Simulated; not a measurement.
# VH (Fm-3m): phonon inputs changed

Which inputs matter for the phonons of VH (Fm-3m), and which break the run?

Method: DFT LDA, scalar-relativistic, plane waves, norm-conserving pseudopotentials.

## 1. Starting point

The structure is cubic, space group Fm-3m (No. 225). The conventional cell has a = 3.869 Å, b = 3.869 Å, c = 3.869 Å, α = 90.00°, β = 90.00°, γ = 90.00°. Nearest to V lie 6 H at 1.93 Å. Nearest to H lie 6 V at 1.93 Å. Farther neighbours are not listed.

Structure file:

```cif
data_structure
_symmetry_space_group_name_H-M 'P 1'
_symmetry_Int_Tables_number 1
_cell_length_a 2.7355
_cell_length_b 2.7355
_cell_length_c 2.7355
_cell_angle_alpha 60.000
_cell_angle_beta 60.000
_cell_angle_gamma 60.000
_cell_volume 14.47
loop_
_atom_site_label
_atom_site_type_symbol
_atom_site_fract_x
_atom_site_fract_y
_atom_site_fract_z
_atom_site_occupancy
V1 V 0.00000 0.00000 0.00000 1
H2 H 0.50000 0.50000 0.50000 1
```

## 2. Linear response at the zone centre

The cell comes from relaxations at this level that are not shown. The zone centre comes first: it holds the modes that light can see, as far as symmetry allows. No field response is asked, since the mesh shows no gap.

The input, input.yaml:

```yaml
crystal:
  lattice:
    - [0.0, 1.9342684163, 1.9342684163]
    - [1.9342684163, 0.0, 1.9342684163]
    - [1.9342684163, 1.9342684163, 0.0]
  atoms:
    - { symbol: V, position: [0.0, 0.0, 0.0] }
    - { symbol: H, position: [0.5, 0.5, 0.5] }
kpoints:
  mp_grid: { grid: [16, 16, 16] }
hamiltonian:
  xc: lda
  pseudopotentials: { kind: nc }
scf:
  occupations: { method: methfessel_paxton, width: 0.15 }
output:
  eigenvalues: true
phonons:
  method: dfpt
```

Started as:

```
$ dft run input.yaml --threads 4 --pin off --max-ram 7168MiB --backend cpu --events-out ev --progress --plain --runs-dir out
```

What it wrote:

```text
Engine: dft, aarch64-unknown-linux-gnu
Pseudopotentials: kind: nc
Pseudopotential: V, nc, valence charge 13, recommended cutoff 1142.878222 eV (normal), V.nc.paw (PseudoDojo's, or run here from an input of PseudoDojo's: the run reads no file of this project's for it)
Pseudopotential: H, nc, valence charge 1, recommended cutoff 1006.821291 eV (normal), H.nc.paw (PseudoDojo's, or run here from an input of PseudoDojo's: the run reads no file of this project's for it)
Functional definition: SPW92
  exchange = slater_x
  correlation = pw_c
Crystal: 2 atoms, lattice volume = 14.474 Å³
Basis set: ecut = 1142.878222 eV, 1243 PW (Γ), exchange–correlation on 64×64×64 points (8 copies of the dense FFT grid, shifted against one another)
Bands: 11, of which v1, the nominal top of the filled ones, is band 7 counted from 1 (6 counted from 0)
Symmetry: 48 space group operations
k-points: 349 of 4096 (irreducible under 8 space group operations, time reversal used)
Non-local potential: V, projectors of the file, l = 0: 2, l = 1: 2, l = 2: 2
Non-local potential: H, projectors of the file, l = 0: 2, l = 1: 1
Initial density: superposition of atomic densities (chi_scale 0.1, normalization cell, long waves kept (reshape's long-wave potential 0.00 eV rms))
Initial wavefunctions: pseudopotential atomic-orbital guess
Functional: x = slater, c = lda
SCF iter   1: F=—  HF=-2023.726421 eV  |F-HF|=—  |Δ(HF+E_count)|=         —  Δρ=1.15e-1  dr2=1.45e0  ethr=3.10e-3  ⟨swp⟩=5.9  Hψ=23417  notcnv=0
preconditioner: auto → none  [metal: Δε(μ)=0.033 eV  Ē_g=7.581 eV  σ=0.150 eV  W_gap=0.18  n_scr=0 (ndim 8)  ℏωp=23.9 eV  f_vac=0.000  D(μ)=1.11/eV (n_scr^D=14)]
SCF iter   2: F=—  HF=-2023.338625 eV  |F-HF|=—  |Δ(HF+E_count)|=   3.88e-1  S|Δr|=    0.00e0  Δρ=5.67e-2  dr2=2.25e-1  ethr=3.10e-3  ⟨swp⟩=3.4  Hψ=12421  notcnv=0  defer=4
SCF iter   3: F=—  HF=-2023.272099 eV  |F-HF|=—  |Δ(HF+E_count)|=   6.65e-2  S|Δr|=    0.00e0  Δρ=2.11e-2  dr2=1.09e-2  ethr=1.61e-3  ⟨swp⟩=3.1  Hψ=8907  notcnv=0  defer=16
SCF iter   4: F=—  HF=-2023.270000 eV  |F-HF|=—  |Δ(HF+E_count)|=   2.10e-3  S|Δr|=    0.00e0  Δρ=2.23e-3  dr2=1.63e-4  ethr=7.77e-5  ⟨swp⟩=2.4  Hψ=5942  notcnv=0  defer=16
SCF iter   5: F=—  HF=-2023.269962 eV  |F-HF|=—  |Δ(HF+E_count)|=   3.83e-5  S|Δr|=    0.00e0  Δρ=2.22e-4  dr2=6.28e-6  ethr=1.17e-6  ⟨swp⟩=3.1  Hψ=6729  notcnv=0  defer=16
SCF iter   6: F=—  HF=-2023.269960 eV  |F-HF|=—  |Δ(HF+E_count)|=   1.86e-6  S|Δr|=    0.00e0  Δρ=2.56e-5  dr2=4.85e-8  ethr=4.49e-8  ⟨swp⟩=2.9  Hψ=5997  notcnv=0  defer=16
SCF iter   7: F=—  HF=-2023.269960 eV  |F-HF|=—  |Δ(HF+E_count)|=   1.47e-8  S|Δr|=    0.00e0  Δρ=4.87e-6  dr2=1.59e-9  ethr=3.46e-10  ⟨swp⟩=2.9  Hψ=6723  notcnv=0  defer=16
SCF iter   8: F=—  HF=-2023.269960 eV  |F-HF|=—  |Δ(HF+E_count)|=  5.79e-10  S|Δr|=    0.00e0  Δρ=6.90e-7  dr2=4.80e-11  ethr=1.13e-11  ⟨swp⟩=2.7  Hψ=5779  notcnv=0  defer=16
SCF iter   9: F=-2023.269960 eV  HF=-2023.269960 eV  |F-HF|=2.27e-13  |Δ(HF+E_count)|=  1.55e-11  S|Δr|=    0.00e0  Δρ=3.92e-8  dr2=1.62e-13  ethr=1.00e-12  ⟨swp⟩=9.7  Hψ=23189  notcnv=0
SCF 1 converged in 9 iterations: F = -2023.269960 eV  dr2 = 1.62e-13
  Residual-converged pass: ⟨swp⟩=1.0  Hψ=5243  notcnv=0  max |occ|·‖R‖ = 7.1e-9 eV (tolerance 1.0e-8 eV)  dr2=1.62e-13  max |Δocc| = 1.2e-11
DFPT response loops at Γ: preconditioner auto → Kerker (q_TF=auto, 2.713 Å⁻¹) (partly filled bands, converged f_vac=0.000); β = 1.00, the filter's whole step (`scf.mixing.beta` (0.50) is not read by the response loops under this deck's `scf.mixing.preconditioner`; to damp them name `kerker` or `kerker_dos`, under which they read `scf.mixing.beta`, and type it under 1.00, their step now; both keys bind the ground state too); Broyden in place of MSR1
SCF converged after 9 iterations
Stability not checked: this state was not tested for a lower state beside it, because cold or Methfessel-Paxton smearing, or corrected tetrahedra, fill the levels in a way that the test cannot read (fill_not_monotonic; see scf.lower_state_search)
Free energy (F): -2023.269960 eV
Harris-Foulkes:  -2023.269960 eV  (|F-HF|=2.27e-13)
Internal energy: -2023.268528 eV  (E = F + TS)
E sigma→0 (E₀):  -2023.269602 eV
Entropy (-TS):   -0.001433 eV (-0.716 meV/atom)
Fermi energy:    16.813608 eV
--- Per-component energies (eV) ---
  E_band       = -136.829998
  E_kinetic    = 847.052509
  E_local      = -1444.889905  (includes V_loc(G=0)·N_el)
  E_nonlocal   = 6.130847
  E_hartree    = 391.457966
  E_xc         = -319.679989
  E_vxc        = -328.039394  (∫ρ·V_xc dr)
  E_ewald      = -1503.339956
  E_smearing   = -0.001433  (= −TS)
  E_closure    = -0.000000  (closes the sum)
  Σ components = -2023.269960   (vs F -2023.269960, Δ=0.00e0)
--- Band table (eV; the first three rows and the last of 349) ---
  k-point 0: bands = [... 3 lower, -20.4102, 6.1383, 16.7240, 16.7240, 16.7240, 18.2801, 18.2801, 30.1726]
  k-point 1: bands = [... 3 lower, -20.4139, 6.2680, 16.6375, 16.7732, 16.7732, 18.2384, 18.2384, 29.5102]
  k-point 2: bands = [... 3 lower, -20.4245, 6.6481, 16.3880, 16.8864, 16.8864, 18.1563, 18.1563, 28.1611]
  k-point 348: bands = [... 3 lower, -20.7050, 9.9225, 15.3549, 15.3549, 17.6748, 19.9887, 23.1721, 24.7599]
--- Phonons (Γ-DFPT): 2 representative perturbations + reference, on 349 of 4096 k-points (Σ response iterations 8) ---
  k mesh reduced under 8 symmetry operations, with k and −k counted as one. Each operation leaves every solved perturbation unchanged. A smaller set is not used because it would not reduce the number of displacements times k-points to solve
  ASR residual: 6.812e-5 → 0.000e0 eV/Å²; symmetrization residual: 2.559e-7 eV/Å²
  ASR residual per site (eV/Å²): 6.81e-5 1.27e-5
  Γ frequencies (cm⁻¹): 0.00 0.00 0.00 1067.73 1067.73 1067.73
  non-analytic LO–TO correction: not included (Born effective charges unavailable; polar crystals: no LO–TO splitting at Γ)
```

Run time: 12 s. Hardware: 4 threads of Arm Neoverse V2, shared host; peak memory 0.74 GiB; 47 s of CPU time.

This run has no spin polarisation, although V can carry a moment.

Numbers from this step:

| Item | Value |
| --- | --- |
| volume per atom | 7.237 Å³ |
| gap on the k-mesh | 0 eV |
| sum-rule residual before enforcement | 6.81e-5 eV/Å² |
| point group | m-3m |
| highest optical mode at the zone centre (no LO-TO term) | 1068 cm⁻¹ |
| lowest optical zone-centre mode | 1068 cm⁻¹ |

Patterns of degenerate modes are one choice out of their space. Modes at Γ, with each element's share of the kinetic energy:

| mode | frequency (cm⁻¹) | symmetry | V % | H % |
| --- | --- | --- | --- | --- |
| 1 | 0.0 | acoustic | 98 | 2 |
| 2 | 0.0 | acoustic | 98 | 2 |
| 3 | 0.0 | acoustic | 98 | 2 |
| 4 | 1067.7 | T1u | 2 | 98 |
| 5 | 1067.7 | T1u | 2 | 98 |
| 6 | 1067.7 | T1u | 2 | 98 |

Displacements in mode 6 (1067.7 cm⁻¹), the largest set to 1:
```
V1   0.00  0.00 -0.02
H2   0.00  0.00  1.00
```

Before it was imposed, the acoustic sum rule was missed by 6.8e-5 eV/Å². Small misses are needed for a sound result but don't prove that mesh and cutoff are converged. The lowest optical mode is real, 1068 cm⁻¹.

## 3. Response at finite wavevector

Stability and thermal properties need the whole zone. Linear response on a 4×4×4 q mesh gives force constants as far as a supercell of that size would.

Edit input.yaml of step 2 so:

```diff
@@ -19 +19,8 @@
   method: dfpt
+  qmesh: [4, 4, 4]
+  temperatures: { t_max: 1000, t_step: 50 }
+  qpath:
+    path:
+      - [[0.0, 0.0, 0.0], [0.5, 0.0, 0.5], [0.625, 0.25, 0.625]]
+      - [[0.375, 0.375, 0.75], [0.0, 0.0, 0.0], [0.5, 0.5, 0.5], [0.5, 0.25, 0.75], [0.5, 0.0, 0.5]]
+    npoints: 10
```

What it wrote:

```text
[...]
Crystal: 2 atoms, lattice volume = 14.474 Å³
Basis set: ecut = 1142.878222 eV, 1243 PW (Γ), exchange–correlation on 64×64×64 points (8 copies of the dense FFT grid, shifted against one another)
Bands: 11, of which v1, the nominal top of the filled ones, is band 7 counted from 1 (6 counted from 0)
Symmetry: 48 space group operations
k-points: 145 of 4096
[...]
SCF iter   1: F=—  HF=-2023.726195 eV  |F-HF|=—  |Δ(HF+E_count)|=         —  Δρ=1.15e-1  dr2=1.45e0  ethr=3.10e-3  ⟨swp⟩=5.8  Hψ=9816  notcnv=0
[...]
SCF iter   9: F=-2023.269960 eV  HF=-2023.269960 eV  |F-HF|=4.55e-13  |Δ(HF+E_count)|=  1.39e-11  S|Δr|=    0.00e0  Δρ=1.78e-8  dr2=2.26e-14  ethr=1.00e-12  ⟨swp⟩=9.5  Hψ=9499  notcnv=0
SCF 1 converged in 9 iterations: F = -2023.269960 eV  dr2 = 2.26e-14
[...]
iter 1 solved again at ethr=2.40e-9 eV; its pass at ethr=3.10e-3 eV (dr2=3.36e-7 eV) is discarded
[...]
SCF iter   2: F=-2023.269960 eV  HF=-2023.269960 eV  |F-HF|=6.37e-12  |Δ(HF+E_count)|=   2.33e-7  S|Δr|=    0.00e0  Δρ=2.69e-7  dr2=7.41e-12  ethr=1.00e-12  ⟨swp⟩=8.0  Hψ=7651  notcnv=0
SCF 2 converged in 2 iterations: F = -2023.269960 eV  dr2 = 7.41e-12
phonons: the bands overlap, so this run is a metal and interpolates without the dipole-dipole term. If the crystal is really an insulator or semiconductor, its LO-TO splitting is missing
NSCF: frozen V_eff on 145 k-points
[...]
DFPT response loops at q = (0, 0, 0) (fractional): preconditioner auto → Kerker (q_TF=auto, 2.713 Å⁻¹) (partly filled bands, converged f_vac=0.000); β = 1.00, the filter's whole step (`scf.mixing.beta` (0.50) is not read by the response loops under this deck's `scf.mixing.preconditioner`; to damp them name `kerker` or `kerker_dos`, under which they read `scf.mixing.beta`, and type it under 1.00, their step now; both keys bind the ground state too); Broyden in place of MSR1
[...]
phonons.qmesh, q = [0.0000, 0.2500, -0.5000]: its response loops start from zero, take more passes and end by a threshold: the memory limit or budget leaves too little room for the subspace of the ground state's own states beside the solves, or none could be made (phonons.method)
[...]
SCF converged after 9 iterations
[...]
Free energy (F): -2023.269960 eV
[...]
Internal energy: -2023.268528 eV  (E = F + TS)
E sigma→0 (E₀):  -2023.269602 eV
Entropy (-TS):   -0.001433 eV (-0.716 meV/atom)
Fermi energy:    16.813608 eV
[...]
--- Band table (eV; the first three rows and the last of 145) ---
  k-point 0: bands = [... 3 lower, -20.4102, 6.1383, 16.7240, 16.7240, 16.7240, 18.2801, 18.2801, 30.1726]
  k-point 1: bands = [... 3 lower, -20.4139, 6.2680, 16.6375, 16.7732, 16.7732, 18.2384, 18.2384, 29.5102]
  k-point 2: bands = [... 3 lower, -20.4245, 6.6481, 16.3880, 16.8864, 16.8864, 18.1563, 18.1563, 28.1611]
  k-point 144: bands = [... 3 lower, -20.7050, 9.9225, 15.3549, 15.3549, 17.6748, 19.9887, 23.1721, 24.7599]
--- Phonons (Γ-DFPT): 2 representative perturbations + reference (Σ response iterations 5) ---
  ASR residual: 2.924e-5 → 0.000e0 eV/Å²; symmetrization residual: 3.544e-7 eV/Å²
  ASR residual per site (eV/Å²): 2.92e-5 4.36e-6
  Γ frequencies (cm⁻¹): 0.00 0.00 0.00 1067.73 1067.73 1067.73
--- Phonons (arbitrary-q DFPT): 8 irreducible q on the 4×4×4 mesh ---
  q = [0.0000, 0.0000, 0.0000] (star 1, of the zone-centre solve; hermiticity 1.71e-7, symmetrization 1.01e-14): -0.00 -0.00 0.00 1067.73 1067.73 1067.73
  q = [0.0000, 0.0000, 0.2500] (star 8, 2 solved perturbations on 2176 of 4096 k-point pairs; hermiticity 5.81e-9, symmetrization 2.37e-13, the responses' own estimated error 1.0e-5 eV/Å²): 75.13 75.13 232.18 1046.72 1046.72 1053.07
[...]
q = [0.0000, 0.2500, 0.2500] (star 6, 4 solved perturbations in 3616 linear systems a pass and spin channel, the states on 1160 of 4096 k-point pairs; hermiticity 2.53e-8, symmetrization 3.32e-13, the responses' own estimated error 8.7e-6 eV/Å²): 82.22 82.22 204.90 1047.71 1047.71 1094.26
[...]
sum rule: each row above includes the acoustic sum rule's correction from the zone centre's row sums; it moved no ω² by more than (1.08 cm⁻¹)²
  mesh force constants: q→R imaginary residual 2.34e-18; ASR residual 2.924e-5 → 0.000e0 eV/Å²; symmetrization residual 8.882e-15 eV/Å²
  interpolated dispersion: 62 rows × 6 modes
  density of states and harmonic sums: on the 28×28×28 q-mesh, interpolated from the force constants of a 4×4×4 supercell (no non-analytic term)
  largest difference from the sums on the solved wave vectors: F 1.57e-2 eV, S 1.98e-5 and C_V 4.41e-6 eV/K
  zero-point energy: 0.233449 eV/cell   skipped modes (ω ≤ 0): 3   left out of the sums: 2.28e-5 of the cell's modes: C_V's classical limit lies that fraction below 3 k_B per atom; for a crystal, a wire or a layer, F and S can be off by more, and a phonons.interpolated_qmesh denser along its periods is the remedy for the sampling
```

The job ended after 7.2 min (4 threads; peak memory 4.4 GiB).

This step gave:

* sum-rule residual before enforcement: 2.92e-5 eV/Å²
* lowest frequency on the path: 0 cm⁻¹
* highest frequency on the path or at a solved wavevector: 1128 cm⁻¹
* mean frequency: 627.6 cm⁻¹
* Debye temperature (second moment): 1428 K
* logarithmic mean frequency: 421.9 cm⁻¹
* lowest mode on the q mesh (acoustic modes at Γ apart): 75.13 cm⁻¹
* zero-point energy per atom: 116.7 meV
* heat capacity at 300 K: 13.52 J/(mol atoms K)
* vibrational entropy at 300 K: 16.21 J/(mol atoms K)
* edges of the widest gap between branches, on path and mesh: 378.6, 1037 cm⁻¹

Frequencies (cm⁻¹) solved at each irreducible wavevector; negative means imaginary. Frequencies by wavevector, by row:

| q in reciprocal lattice units | star | mode 1 | mode 2 | mode 3 | mode 4 | mode 5 | mode 6 |
| --- | --- | --- | --- | --- | --- | --- | --- |
| 0 0 0 | 1 | 0 | 0 | 0 | 1068 | 1068 | 1068 |
| 0 0 0.25 | 8 | 75.1 | 75.1 | 232.2 | 1047 | 1047 | 1053 |
| 0 0 -0.5 | 4 | 106.3 | 106.3 | 378.6 | 1037 | 1037 | 1052 |
| 0 0.25 0.25 | 6 | 82.2 | 82.2 | 204.9 | 1048 | 1048 | 1094 |
| 0 0.25 -0.5 | 24 | 159.3 | 164.4 | 297.1 | 1067 | 1071 | 1085 |
| 0 0.25 -0.25 | 12 | 121 | 185.3 | 305.3 | 1048 | 1066 | 1070 |
| 0 -0.5 -0.5 | 3 | 183.1 | 183.1 | 306.1 | 1086 | 1086 | 1128 |
| 0.25 -0.5 -0.25 | 6 | 214.3 | 232.4 | 232.4 | 1084 | 1084 | 1093 |

Symmetry leaves 8 wavevectors to solve. The lowest mode among them, the acoustic zeros apart, lies at q = (0, 0, 0.25) and is real, 75.1 cm⁻¹.

## 4. Test: one atom moved

The change under test: one atom moved. Away from rest the second derivatives are not those of a minimum. Against the base run the input also has no q mesh and a cap on SCF iterations.

input.yaml, the sections that differ from step 3:

```yaml
crystal:
  lattice:
    - [0.0, 1.9342684163, 1.9342684163]
    - [1.9342684163, 0.0, 1.9342684163]
    - [1.9342684163, 1.9342684163, 0.0]
  atoms:
    - { symbol: V, position: [-0.0206796532, 0.0206796532, 0.0206796532] }
    - { symbol: H, position: [0.5, 0.5, 0.5] }
scf:
  occupations: { method: methfessel_paxton, width: 0.15 }
  max_iter: 50
phonons:
  method: dfpt
# kpoints, hamiltonian, output: as in step 3
```

What it wrote:

```text
zone centre: on kpoints.mp_grid the ground state, and the responses unless they are solved on pairs of k-points, stand on 621 of the mesh's 4096 k-points, reduced under 4 symmetry operations, with k and −k counted as one. Each operation leaves every solved displacement unchanged or reverses it
[...]
Crystal: 2 atoms, lattice volume = 14.474 Å³
Basis set: ecut = 1142.878222 eV, 1243 PW (Γ), exchange–correlation on 64×64×64 points (8 copies of the dense FFT grid, shifted against one another)
Bands: 11, of which v1, the nominal top of the filled ones, is band 7 counted from 1 (6 counted from 0)
Symmetry: 8 space group operations
k-points: 621 of 4096 (irreducible under 4 space group operations, time reversal used)
[...]
SCF iter   1: F=—  HF=-2023.716258 eV  |F-HF|=—  |Δ(HF+E_count)|=         —  Δρ=1.16e-1  dr2=1.46e0  ethr=3.10e-3  ⟨swp⟩=5.9  Hψ=41548  notcnv=0
[...]
SCF iter   9: F=-2023.256451 eV  HF=-2023.256451 eV  |F-HF|=4.55e-13  |Δ(HF+E_count)|=  1.91e-11  S|Δr|=    0.00e0  Δρ=9.35e-8  dr2=8.68e-13  ethr=1.00e-12  ⟨swp⟩=10.1  Hψ=42504  notcnv=0
SCF 1 converged in 9 iterations: F = -2023.256451 eV  dr2 = 8.68e-13
[...]
SCF converged after 9 iterations
[...]
Free energy (F): -2023.256451 eV
[...]
Internal energy: -2023.255069 eV  (E = F + TS)
E sigma→0 (E₀):  -2023.256106 eV
Entropy (-TS):   -0.001382 eV (-0.691 meV/atom)
Fermi energy:    16.807915 eV
Step filling:    the computed levels leave a gap of 0.0000 eV = 0.0 smearing widths at the electron count; against every level under it full and every level over it empty, smearing changes F+E_penalty+E_count by -0.735 meV and its σ→0 estimate by -0.389 meV
[...]
--- Band table (eV; the first three rows and the last of 621) ---
  k-point 0: bands = [... 3 lower, -20.4138, 6.1414, 16.7168, 16.7168, 16.7216, 18.2703, 18.2775, 30.0775]
  k-point 1: bands = [... 3 lower, -20.4176, 6.2711, 16.6315, 16.7660, 16.7693, 18.2280, 18.2360, 29.4511]
  k-point 2: bands = [... 3 lower, -20.4282, 6.6510, 16.3814, 16.8795, 16.8821, 18.1448, 18.1541, 28.1451]
  k-point 620: bands = [... 3 lower, -20.6886, 8.9682, 13.9523, 18.7601, 19.4320, 19.9815, 19.9820, 23.9677]
[...]
ASR residual: 2.427e-5 → 0.000e0 eV/Å²; symmetrization residual: 8.115e-7 eV/Å²
  ASR residual per site (eV/Å²): 2.33e-5 2.43e-5
  Γ frequencies (cm⁻¹): 0.00 0.00 0.00 1048.01 1048.01 1126.30
[...]
```

Wall time 38 s (4 threads); peak memory 1.1 GiB; 2.5 min of CPU time.

The run finished. A setting was moved off its sound value on purpose, so it serves as a test and not as the result.

The fault put into the input: an atom off its rest position.

(Continued in part 2 of 2.)

[Logs are printed without paths, hosts, clocks, repeated set-up lines and the standing remarks that a program may print on its own settings, such as how far it seeks lower states.]

[Hosts, paths, dates, database ids (printed as entryN), source tags and the programs' standing remarks are cut or masked in the printed files.]
